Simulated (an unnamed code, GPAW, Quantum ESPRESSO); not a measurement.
# The valence band of SnS as photoemission sees it, part 5 of 8

Aim: the valence spectrum of SnS from He I to hard X-rays, and which orbitals make each feature.

What experiments report for this system:
- Spin–orbit splitting, Sn 3d core-level splitting (3d3/2 - 3d5/2): 8.5 eV (XPS, Al Kalpha; single crystal exfoliated in UHV; 300 K; atomic-like core-level splitting, not a band splitting). “Linear dichroism of the optical properties of SnS and SnSe van der Waals crystals”, 2024, arxiv:2409.17412.

unnamed code, Quantum ESPRESSO 7.5 and GPAW 26.7.0; DFT, PBE, plane-wave PAW, default files, scalar-relativistic (the session's first sound run).

So far. Step 5 (With PBEsol): At this level the gap is 0.74 eV on the path. Step 6 (Quantum ESPRESSO: self-consistent run): At this level the gap is 0.84 eV on the k-mesh of the self-consistent run, which can miss the band edges.

### 7. Quantum ESPRESSO: denser mesh

Level of this step: DFT, PBE, plane waves, ultrasoft GBRV pseudopotentials, scalar-relativistic (Quantum ESPRESSO).

The levels for the density of states are solved on the fixed potential, without another SCF cycle.

Input file nscf.in:

```
&control
  calculation = 'nscf'
  prefix = 'pes'
  outdir = './tmp'
  pseudo_dir = './pp'
  verbosity = 'high'
/
&system
  ibrav = 0
  nat = 8
  ntyp = 2
  ecutwfc = 40.0
  ecutrho = 200.0
  occupations = 'smearing'
  nbnd = 60
  smearing = 'fd'
  degauss = 0.00147
/
&electrons
  conv_thr = 8e-09
  mixing_beta = 0.5
  electron_maxstep = 120
  diago_full_acc = .true.
/
ATOMIC_SPECIES
Sn 118.7100 sn_pbe_v1.4.uspp.F.UPF
S 32.0600 s_pbe_v1.4.uspp.F.UPF
CELL_PARAMETERS angstrom
 11.200000000 0.000000000 0.000000000
 0.000000000 3.987000000 0.000000000
 0.000000000 0.000000000 4.334000000
ATOMIC_POSITIONS crystal
Sn 0.880600000 0.750000000 0.880200000
Sn 0.619400000 0.250000000 0.380200000
Sn 0.380600000 0.750000000 0.619800000
Sn 0.119400000 0.250000000 0.119800000
S 0.149200000 0.750000000 0.520700000
S 0.350800000 0.250000000 0.020700000
S 0.649200000 0.750000000 0.979300000
S 0.850800000 0.250000000 0.479300000
K_POINTS automatic
4 10 8 0 0 0
```

Command:

```bash
> OMP_NUM_THREADS=1 mpirun -n 2 pw.x -nk 2 -in nscf.in > nscf.out
```

Log:

```text
[banner, memory and clock lines left out]
Program PWSCF v.7.5 starts

          URL

     Atomic positions and unit cell read from directory:
     ./tmp/pes.save/

     Message from routine setup:
     using ibrav=0 with symmetry is DISCOURAGED, use correct ibrav instead

     G-vector sticks info

     bravais-lattice index     =            0
     lattice parameter (alat)  =      21.1649  a.u.
     unit-cell volume          =    1306.0198 (a.u.)^3
     number of atoms/cell      =            8
     number of atomic types    =            2
     number of electrons       =        80.00
     number of Kohn-Sham states=           60
     kinetic-energy cutoff     =      40.0000  Ry
     charge density cutoff     =     200.0000  Ry
     Exchange-correlation=  SLA  PW   PBX  PBC
                           (   1   4   3   4   0   0   0)

     celldm(1)=  21.164933  celldm(2)=   0.000000  celldm(3)=   0.000000
     celldm(4)=   0.000000  celldm(5)=   0.000000  celldm(6)=   0.000000

     crystal axes: (cart. coord. in units of alat)
               a(1) = (   1.000000   0.000000   0.000000 )
               a(2) = (   0.000000   0.355982   0.000000 )
               a(3) = (   0.000000   0.000000   0.386964 )

     reciprocal axes: (cart. coord. in units 2 pi/alat)
               b(1) = (  1.000000  0.000000  0.000000 )
               b(2) = (  0.000000  2.809130  0.000000 )
               b(3) = (  0.000000  0.000000  2.584218 )

     PseudoPot. # 1 for Sn read from file:
     ./pp/sn_pbe_v1.4.uspp.F.UPF
     Pseudo is Ultrasoft + core correction, Zval = 14.0
     Generated by new atomic code, or converted to UPF format
     Using radial grid of  891 points,  6 beta functions with:
                l(1) =   0
                l(2) =   0
                l(3) =   1
                l(4) =   1
                l(5) =   2
                l(6) =   2
     Q(r) pseudized with  8 coefficients,  rinner =    1.350   1.350   1.350
                                                       1.350   1.350

     PseudoPot. # 2 for S  read from file:
     ./pp/s_pbe_v1.4.uspp.F.UPF
     Pseudo is Ultrasoft + core correction, Zval =  6.0
     Generated by new atomic code, or converted to UPF format
     Using radial grid of  907 points,  6 beta functions with:
                l(1) =   0
                l(2) =   0
                l(3) =   1
                l(4) =   1
                l(5) =   2
                l(6) =   2
     Q(r) pseudized with  8 coefficients,  rinner =    1.300   1.300   1.300
                                                       1.300   1.300

     atomic species   valence    mass     pseudopotential
     Sn               14.00   118.71000     Sn( 1.00)
     S                 6.00    32.06000     S ( 1.00)

      8 Sym. Ops., with inversion, found ( 6 have fractional translation)

                                    s                        frac. trans.

      isym =  1     identity

 cryst.   s( 1) = (     1          0          0      )
                  (     0          1          0      )
                  (     0          0          1      )

 cart.    s( 1) = (  1.0000000  0.0000000  0.0000000 )
                  (  0.0000000  1.0000000  0.0000000 )
                  (  0.0000000  0.0000000  1.0000000 )

      isym =  2     180 deg rotation - cart. axis [0,0,1]

 cryst.   s( 2) = (    -1          0          0      )    f =(  0.5000000 )
                  (     0         -1          0      )       ( -0.0000000 )
                  (     0          0          1      )       (  0.5000000 )

 cart.    s( 2) = ( -1.0000000  0.0000000  0.0000000 )    f =(  0.5000000 )
                  (  0.0000000 -1.0000000  0.0000000 )       ( -0.0000000 )
                  (  0.0000000  0.0000000  1.0000000 )       (  0.1934821 )

      isym =  3     180 deg rotation - cart. axis [0,1,0]

 cryst.   s( 3) = (    -1          0          0      )    f =(  0.0000000 )
                  (     0          1          0      )       (  0.5000000 )
                  (     0          0         -1      )       (  0.0000000 )

 cart.    s( 3) = ( -1.0000000  0.0000000  0.0000000 )    f =(  0.0000000 )
                  (  0.0000000  1.0000000  0.0000000 )       (  0.1779911 )
                  (  0.0000000  0.0000000 -1.0000000 )       (  0.0000000 )

      isym =  4     180 deg rotation - cart. axis [1,0,0]

 cryst.   s( 4) = (     1          0          0      )    f =(  0.5000000 )
                  (     0         -1          0      )       (  0.5000000 )
                  (     0          0         -1      )       (  0.5000000 )

 cart.    s( 4) = (  1.0000000  0.0000000  0.0000000 )    f =(  0.5000000 )
                  (  0.0000000 -1.0000000  0.0000000 )       (  0.1779911 )
                  (  0.0000000  0.0000000 -1.0000000 )       (  0.1934821 )

      isym =  5     inversion

 cryst.   s( 5) = (    -1          0          0      )
                  (     0         -1          0      )
                  (     0          0         -1      )

 cart.    s( 5) = ( -1.0000000  0.0000000  0.0000000 )
                  (  0.0000000 -1.0000000  0.0000000 )
                  (  0.0000000  0.0000000 -1.0000000 )

      isym =  6     inv. 180 deg rotation - cart. axis [0,0,1]

 cryst.   s( 6) = (     1          0          0      )    f =(  0.5000000 )
                  (     0          1          0      )       (  0.0000000 )
                  (     0          0         -1      )       (  0.5000000 )

 cart.    s( 6) = (  1.0000000  0.0000000  0.0000000 )    f =(  0.5000000 )
                  (  0.0000000  1.0000000  0.0000000 )       (  0.0000000 )
                  (  0.0000000  0.0000000 -1.0000000 )       (  0.1934821 )

      isym =  7     inv. 180 deg rotation - cart. axis [0,1,0]

 cryst.   s( 7) = (     1          0          0      )    f =(  0.0000000 )
                  (     0         -1          0      )       (  0.5000000 )
                  (     0          0          1      )       (  0.0000000 )

 cart.    s( 7) = (  1.0000000  0.0000000  0.0000000 )    f =(  0.0000000 )
                  (  0.0000000 -1.0000000  0.0000000 )       (  0.1779911 )
                  (  0.0000000  0.0000000  1.0000000 )       (  0.0000000 )

      isym =  8     inv. 180 deg rotation - cart. axis [1,0,0]

 cryst.   s( 8) = (    -1          0          0      )    f =(  0.5000000 )
                  (     0          1          0      )       (  0.5000000 )
                  (     0          0          1      )       (  0.5000000 )

 cart.    s( 8) = ( -1.0000000  0.0000000  0.0000000 )    f =(  0.5000000 )
                  (  0.0000000  1.0000000  0.0000000 )       (  0.1779911 )
                  (  0.0000000  0.0000000  1.0000000 )       (  0.1934821 )

[...]
0.0000   0.0000   0.0000   0.0000   0.0000   0.0000   0.0000   0.0000
     0.0000   0.0000   0.0000   0.0000   0.0000   0.0000   0.0000   0.0000
     0.0000   0.0000   0.0000   0.0000

          k = 0.0000 0.0000 0.3230 (  5585 PWs)   bands (ev):

   -13.0008 -12.9846 -12.9809 -12.9735 -12.9701 -12.9654 -12.9634 -12.9585
   -12.9551 -12.9530 -12.9517 -12.9410 -12.9375 -12.9326 -12.9123 -12.9095
[...]
15.6523  16.5813  16.6923  17.0338

     occupation numbers
[...]
0.0000   0.0000   0.0000   0.0000

          k = 0.0000 0.0000 0.6461 (  5590 PWs)   bands (ev):

[...]
15.8163  16.1939  16.9715  17.2071

     occupation numbers
[...]
0.0000   0.0000   0.0000   0.0000

          k = 0.0000 0.0000 0.9691 (  5600 PWs)   bands (ev):

[...]
16.4361  16.4647  17.0851  17.3941

     occupation numbers
[...]
0.0000   0.0000   0.0000   0.0000

          k = 0.0000 0.0000-1.2921 (  5600 PWs)   bands (ev):

[...]
16.6347  16.6347  17.6393  17.6393

     occupation numbers
[...]
0.0000   0.0000   0.0000   0.0000

          k = 0.0000 0.2809 0.0000 (  5571 PWs)   bands (ev):

[...]
15.2566  16.7451  16.8730  17.1363

     occupation numbers
[...]
0.0000   0.0000   0.0000   0.0000

          k = 0.0000 0.2809 0.3230 (  5586 PWs)   bands (ev):

[...]
15.5359  16.7422  16.9392  17.1117

     occupation numbers
[...]
0.0000   0.0000   0.0000   0.0000

          k = 0.0000 0.2809 0.6461 (  5596 PWs)   bands (ev):

[...]
16.0768  16.6604  16.7319  17.3241

     occupation numbers
[...]
0.0000   0.0000   0.0000   0.0000

          k = 0.0000 0.2809 0.9691 (  5607 PWs)   bands (ev):

[...]
occupation numbers
[...]
k = 0.0000 0.2809-1.2921 (  5588 PWs)   bands (ev):

[...]
occupation numbers
[...]
k = 0.0000 0.5618 0.0000 (  5589 PWs)   bands (ev):

[...]
occupation numbers
[...]
k = 0.0000 0.5618 0.3230 (  5588 PWs)   bands (ev):

[...]
occupation numbers
[...]
k = 0.0000 0.5618 0.6461 (  5581 PWs)   bands (ev):

[...]
occupation numbers
[...]
k = 0.0000 0.5618 0.9691 (  5593 PWs)   bands (ev):

[...]
occupation numbers
[...]
k = 0.0000 0.5618-1.2921 (  5608 PWs)   bands (ev):

[...]
occupation numbers
[...]
k = 0.0000 0.8427 0.0000 (  5599 PWs)   bands (ev):

[...]
occupation numbers
[...]
k = 0.0000 0.8427 0.3230 (  5564 PWs)   bands (ev):

[...]
k = 0.0000 0.8427 0.6461 (  5575 PWs)   bands (ev):

[...]
k = 0.0000 0.8427 0.9691 (  5584 PWs)   bands (ev):

[...]
k = 0.0000 0.8427-1.2921 (  5570 PWs)   bands (ev):

[...]
k = 0.0000 1.1237-1.2921 (  5548 PWs)   bands (ev):

[...]
k = 0.0000-1.4046 0.0000 (  5556 PWs)   bands (ev):

[...]
k = 0.0000-1.4046 0.3230 (  5578 PWs)   bands (ev):

[...]
k = 0.0000-1.4046 0.6461 (  5558 PWs)   bands (ev):

[...]
k = 0.0000-1.4046 0.9691 (  5556 PWs)   bands (ev):

[...]
k = 0.0000-1.4046-1.2921 (  5556 PWs)   bands (ev):

[...]
k = 0.2500 0.0000-1.2921 (  5598 PWs)   bands (ev):

[...]
k = 0.2500 0.2809-1.2921 (  5600 PWs)   bands (ev):

[...]
k = 0.2500 0.5618-1.2921 (  5586 PWs)   bands (ev):

[...]
k = 0.2500 0.8427 0.0000 (  5581 PWs)   bands (ev):

[...]
k = 0.2500 0.8427 0.3230 (  5570 PWs)   bands (ev):

[...]
k = 0.2500 0.8427 0.6461 (  5570 PWs)   bands (ev):

[...]
k = 0.2500 0.8427 0.9691 (  5582 PWs)   bands (ev):

[...]
k = 0.2500 0.8427-1.2921 (  5570 PWs)   bands (ev):

[...]
k = 0.2500 1.1237 0.0000 (  5580 PWs)   bands (ev):

[...]
k = 0.2500 1.1237 0.3230 (  5557 PWs)   bands (ev):

[...]
k = 0.2500 1.1237 0.6461 (  5559 PWs)   bands (ev):

[...]
k = 0.2500 1.1237 0.9691 (  5567 PWs)   bands (ev):

[...]
k = 0.2500 1.1237-1.2921 (  5586 PWs)   bands (ev):

[...]
k = 0.2500-1.4046 0.0000 (  5592 PWs)   bands (ev):

[...]
k = 0.2500-1.4046 0.3230 (  5568 PWs)   bands (ev):

[...]
k = 0.2500-1.4046 0.6461 (  5556 PWs)   bands (ev):

[...]
k = 0.2500-1.4046 0.9691 (  5562 PWs)   bands (ev):

[...]
k = 0.2500-1.4046-1.2921 (  5576 PWs)   bands (ev):

[...]
k =-0.5000 0.0000 0.0000 (  5578 PWs)   bands (ev):

[...]
k =-0.5000 0.0000 0.3230 (  5592 PWs)   bands (ev):

[...]
k =-0.5000 0.0000 0.6461 (  5584 PWs)   bands (ev):

[...]
k =-0.5000 0.0000 0.9691 (  5586 PWs)   bands (ev):

[...]
k =-0.5000 0.0000-1.2921 (  5604 PWs)   bands (ev):

[...]
k =-0.5000 0.2809 0.0000 (  5590 PWs)   bands (ev):

[...]
k =-0.5000 0.2809 0.3230 (  5584 PWs)   bands (ev):

[...]
occupation numbers
[...]
k =-0.5000 0.2809 0.6461 (  5582 PWs)   bands (ev):

[...]
occupation numbers
[...]
k =-0.5000 0.2809 0.9691 (  5580 PWs)   bands (ev):

[...]
occupation numbers
[...]
k =-0.5000 0.2809-1.2921 (  5600 PWs)   bands (ev):

[...]
occupation numbers
[...]
k =-0.5000 0.5618 0.0000 (  5598 PWs)   bands (ev):

[...]
15.5424  15.5424  17.3116  17.3116

     occupation numbers
[...]
0.0000   0.0000   0.0000   0.0000

          k =-0.5000 0.5618 0.3230 (  5592 PWs)   bands (ev):

[...]
15.9748  15.9748  17.2006  17.2006

     occupation numbers
[...]
0.0000   0.0000   0.0000   0.0000

          k =-0.5000 0.5618 0.6461 (  5556 PWs)   bands (ev):

[...]
16.6705  16.6705  17.0005  17.0005

     occupation numbers
[...]
0.0000   0.0000   0.0000   0.0000

          k =-0.5000 0.5618 0.9691 (  5572 PWs)   bands (ev):

[...]
16.7814  16.7814  17.5603  17.5603

     occupation numbers
[...]
1.0000   1.0000   1.0000   1.0000   1.0000   1.0000   1.0000   1.0000
     1.0000   1.0000   1.0000   1.0000   1.0000   1.0000   1.0000   1.0000
     1.0000   1.0000   1.0000   1.0000   1.0000   1.0000   1.0000   1.0000
     0.0000   0.0000   0.0000   0.0000   0.0000   0.0000   0.0000   0.0000
     0.0000   0.0000   0.0000   0.0000   0.0000   0.0000   0.0000   0.0000
     0.0000   0.0000   0.0000   0.0000

          k =-0.5000 0.5618-1.2921 (  5588 PWs)   bands (ev):

   -12.9857 -12.9857 -12.9828 -12.9828 -12.9695 -12.9695 -12.9659 -12.9659
   -12.9504 -12.9504 -12.9377 -12.9377 -12.9304 -12.9304 -12.9102 -12.9102
   -12.9023 -12.9023 -12.8856 -12.8856  -4.4762  -4.4762  -4.2451  -4.2451
     0.6479   0
```

Hardware: 2 MPI ranks of Arm Neoverse V1, shared host.

This step gave:

| Quantity | Value |
| --- | --- |
| Fermi energy | 8.712 eV |

[end of part 5 of 8]

[Logs are printed without paths, hosts, clocks, repeated set-up lines and the standing remarks that a program may print on its own settings, such as how far it seeks lower states.]

[Hosts, paths, dates, database ids (printed as entryN), source tags and the programs' standing remarks are cut or masked in the printed files.]

[Maps of the electrostatic potential energy from the unnamed code leave out the sawtooth potential of an applied field or a dipole correction, so their vacuum need not be flat; work functions include it.]

[Peak lists hold at most the 14 tallest peaks of each spectrum; further lines can be left out.]
